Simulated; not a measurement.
# Y2Mn2O7: the spin model worked by hand

The couplings of Y2Mn2O7 come from one DFT run. What ordering temperature do they give in mean field, and can the program's values be reproduced by hand?

Calculated with an electronic-structure code; PBEsol with U = 4 eV on Mn d; plane-wave spin-polarised DFT, collinear, default PAW files, exchange couplings from one run's states.

In doubt: couplings from runs with rigid moments are approximate, which bears on exchange couplings and what follows from them.

**1. The starting structure**

Symmetry: Fd-3m, No. 227, cubic system. The conventional cell has a = 9.910 Å, b = 9.910 Å, c = 9.910 Å, α = 90.00°, β = 90.00°, γ = 90.00°. Nearest to Y lie 8 O at 2.15 to 2.45 Å. Mn has 6 O at 1.91 Å nearest. O has 2 Mn at 1.91 Å and 2 Y at 2.45 Å nearest. Nearest to O lie 4 Y at 2.15 Å. Farther neighbours and most contacts between anions are not listed.

**2. What the run gave**

input.yaml

```yaml
crystal:
  lattice:
    - [0.0, 4.95495, 4.95495]
    - [4.95495, 0.0, 4.95495]
    - [4.95495, 4.95495, 0.0]
  atoms:
    - { symbol: "Y", position: [0.125, 0.125, 0.125] }
    - { symbol: "Y", position: [0.625, 0.125, 0.125] }
    - { symbol: "Y", position: [0.125, 0.125, 0.625] }
    - { symbol: "Y", position: [0.125, 0.625, 0.125] }
    - { symbol: Mn, position: [0.625, 0.625, 0.625], spin: 2.8 }
    - { symbol: Mn, position: [0.125, 0.625, 0.625], spin: 2.8 }
    - { symbol: Mn, position: [0.625, 0.625, 0.125], spin: 2.8 }
    - { symbol: Mn, position: [0.625, 0.125, 0.625], spin: 2.8 }
    - { symbol: O, position: [0.54712, 0.95288, 0.95288] }
    - { symbol: O, position: [0.70288, 0.29712, 0.70288] }
    - { symbol: O, position: [0.95288, 0.54712, 0.54712] }
    - { symbol: O, position: [0.29712, 0.70288, 0.29712] }
    - { symbol: O, position: [0.95288, 0.54712, 0.95288] }
    - { symbol: O, position: [0.70288, 0.70288, 0.29712] }
    - { symbol: O, position: [0.54712, 0.95288, 0.54712] }
    - { symbol: O, position: [0.29712, 0.29712, 0.70288] }
    - { symbol: O, position: [0.70288, 0.29712, 0.29712] }
    - { symbol: O, position: [0.95288, 0.95288, 0.54712] }
    - { symbol: O, position: [0.29712, 0.70288, 0.70288] }
    - { symbol: O, position: [0.54712, 0.54712, 0.95288] }
    - { symbol: O, position: [0.0, 0.0, 0.0] }
    - { symbol: O, position: [0.25, 0.25, 0.25] }
magnetization:
  spin_polarized: true
kpoints:
  mp_grid: { grid: [4, 4, 4] }
  band_path:
    path:
      - [0.0, 0.0, 0.0]
      - [0.5, 0.0, 0.0]
      - [0.5, 0.5, 0.0]
      - [0.0, 0.0, 0.0]
      - [0.0, 0.0, 0.5]
      - [0.5, 0.5, 0.5]
      - [0.0, 0.5, 0.0]
    npoints: 11
hamiltonian:
  xc: pbesol
  hubbard:
    sites: [{ species: Mn, l: d, u_eff: 4.0, starting_ns: occupation_matrices }]
scf:
  occupations: { method: fermi_dirac, width: 0.05 }
  lower_state_search: "off"
output:
  write_bands: true
  eigenstates:
    nscf_kmesh: { grid: [6, 6, 6] }
    top_band: c141
    exchange_couplings: { magnetic: [{ species: Mn }] }
checkpoint:
  read: ground.run
```

Started as:

```console
> dft run input.yaml --threads 32 --pin off --max-ram 143360MiB --backend cuda --events-out ev --progress --plain --runs-dir out
```

Numbers of over 12 decimals in the logs are rounded to 6 here.

The log of the run:

```text
Warning: checkpoint.read: this deck types DFT+U occupations (hamiltonian.hubbard.sites[].starting_ns) that are not shown to be those of the saved run. The run lays them and its moments on the saved charge alone, without the saved matrices and orbitals. Where it can, it adopts starting moments for atoms that the deck gives none. It can end on another state than the saved one. A deck that types no starting_ns takes the saved state as far as its other differences allow
[...]
k-point 7 ↓: bands = ["-67.5442", "-67.5442", "-67.5436", "-67.5436", "-36.4368", "-36.4368", "-36.4345", "-36.4345", "-36.4311", "-36.4311", "-36.4286", "-36.4286", "-36.4053", "-36.4053", "-36.3957", "-36.3957", "-29.8224", "-29.8224", "-29.7768", "-29.7768", "-11.2884", "-11.2884", "-10.3646", "-10.3646", "-10.1851", "-10.1851", "-10.1264", "-10.1264", "-9.9104", "-9.9104", "-9.8915", "-9.8915", "-6.8975", "-6.8 [...]
Occupation matrices written to <dir>
[key lines of the parts left out:]
SCF converged after 14 iterations
```

Run time: 18 s. Hardware: 1 × NVIDIA GB200 with 32 threads of Arm Neoverse V2, shared host; peak memory 6.1 GiB; 3 min of CPU time.

This run about the ferromagnetic state, at constrained moments, gave the couplings below. The convention is E = −Σ J_ij e_i·e_j over ordered pairs of unit vectors, so every pair counts twice and J > 0 favours parallel moments. The Mn atoms that carry the moments see the same couplings, so one of them stands for all; s is +1 for neighbours whose moment is parallel in this state and −1 for opposed ones.

```tsv
distance (Å)	neighbours z	s	J (meV)
3.50	6	+1	3.12
6.07	12	+1	-0.0236
7.01	6	+1	0.308
7.01	6	+1	-0.157
```

Shells beyond 7.01 Å are left out: from this cut on the running sum stays, over the next shells, within 2.5 % of the sum out to 7.8 Å, so closeness to the program's value is partly built in; the exercise shows the formula.

**3. Mean-field temperature**

In mean field each spin sees h = 2 J₀ m along its own direction, with J₀ = Σ z s J (the 2 comes from counting each pair twice). For classical unit spins m = coth x − 1/x with x = h/k_BT, which is x/3 for small x, so order sets in at k_BT = 2 J₀/3.

| distance (Å) | z × s × J | term (meV) | running J₀ (meV) | 2 J₀/3k_B (K) |
| --- | --- | --- | --- | --- |
| 3.50 | 6 × (+1) × (3.12) | 18.7 | 18.7 | 145 |
| 6.07 | 12 × (+1) × (-0.0236) | -0.283 | 18.4 | 143 |
| 7.01 | 6 × (+1) × (0.308) | 1.85 | 20.3 | 157 |
| 7.01 | 6 × (+1) × (-0.157) | -0.942 | 19.3 | 150 |

With k_B = 0.08617 meV/K: T = 2 × 19.34 / (3 × 0.08617) = 150 K. The program, summing all shells, gives 146 K.

**4. A check against total energies**

The energy of a collinear order is −Σ z s J a spin, with the signs s of that order. Summed by program over every pair out to 7.8 Å, against the free energies of self-consistent runs at a smearing of 0.05 eV (meV a magnetic atom, above «ferro ++++»; q in fractions of the reciprocal vectors of the smallest cell):

| typed order | from the couplings | self-consistent | largest moment (μB) |
| --- | --- | --- | --- |
| ferri +++− | 18.2 | 17.7 | 2.74 |
| antiferro ++−− | 24.3 | 23.5 | 2.72 |

**5. Summary of results**

| Quantity | Value |
| --- | --- |
| J₀ from the table | 19.3 meV |
| mean-field temperature by hand | 150 K |
| mean-field temperature of the program | 146 K |

What this shows: The table gives J₀ = 19.3 meV and a mean-field temperature of 150 K, 2.2 % from the program's value. Summed by distance, the neighbours at 3.50 Å support the order most, with 18.7 meV. The negative terms, 2 of 4, work against the order and lower J₀ by 1.23 meV together. The couplings miss the energies of the other orders by up to 3 %; leaving out the last 1 Å of pairs moves the sums by up to 0.335 meV. Fluctuations lower the estimate: 84.1 K by Tyablikov, against 146 K in mean field.

**Limits.** In sibling runs with other settings (the kind of rotation, the Hubbard U, the functional and Hund's J; 7 of 7 at rigid moments) the mean-field temperature, where this order stays the lowest by its couplings, runs from 65.9 to 152 K; it is not, or not firmly, in 1 (U = 0). This exercise is set only for crystals whose listed pairs give the program's mean-field value within 4 %, so that agreement is no test of the method. Temperatures are for classical spins of fixed length. The cell is a database entry; whether it is the phase that this substance takes at low temperature was not checked, so the results belong to this structure alone. The program's own search for lower states was off in the run that this rests on.

[Logs and program files are shortened in this print: banners, set-up blocks, solver, clock and traceback lines can be left out without a mark of their own.]

[Logs are printed without paths, hosts, clocks, repeated set-up lines and the standing remarks that a program may print on its own settings, such as how far it seeks lower states.]

[Hosts, paths, dates, database ids (printed as entryN), source tags and the programs' standing remarks are cut or masked in the printed files.]

[Where a cell is said to come from a database of computed structures, the database is the Materials Project.]
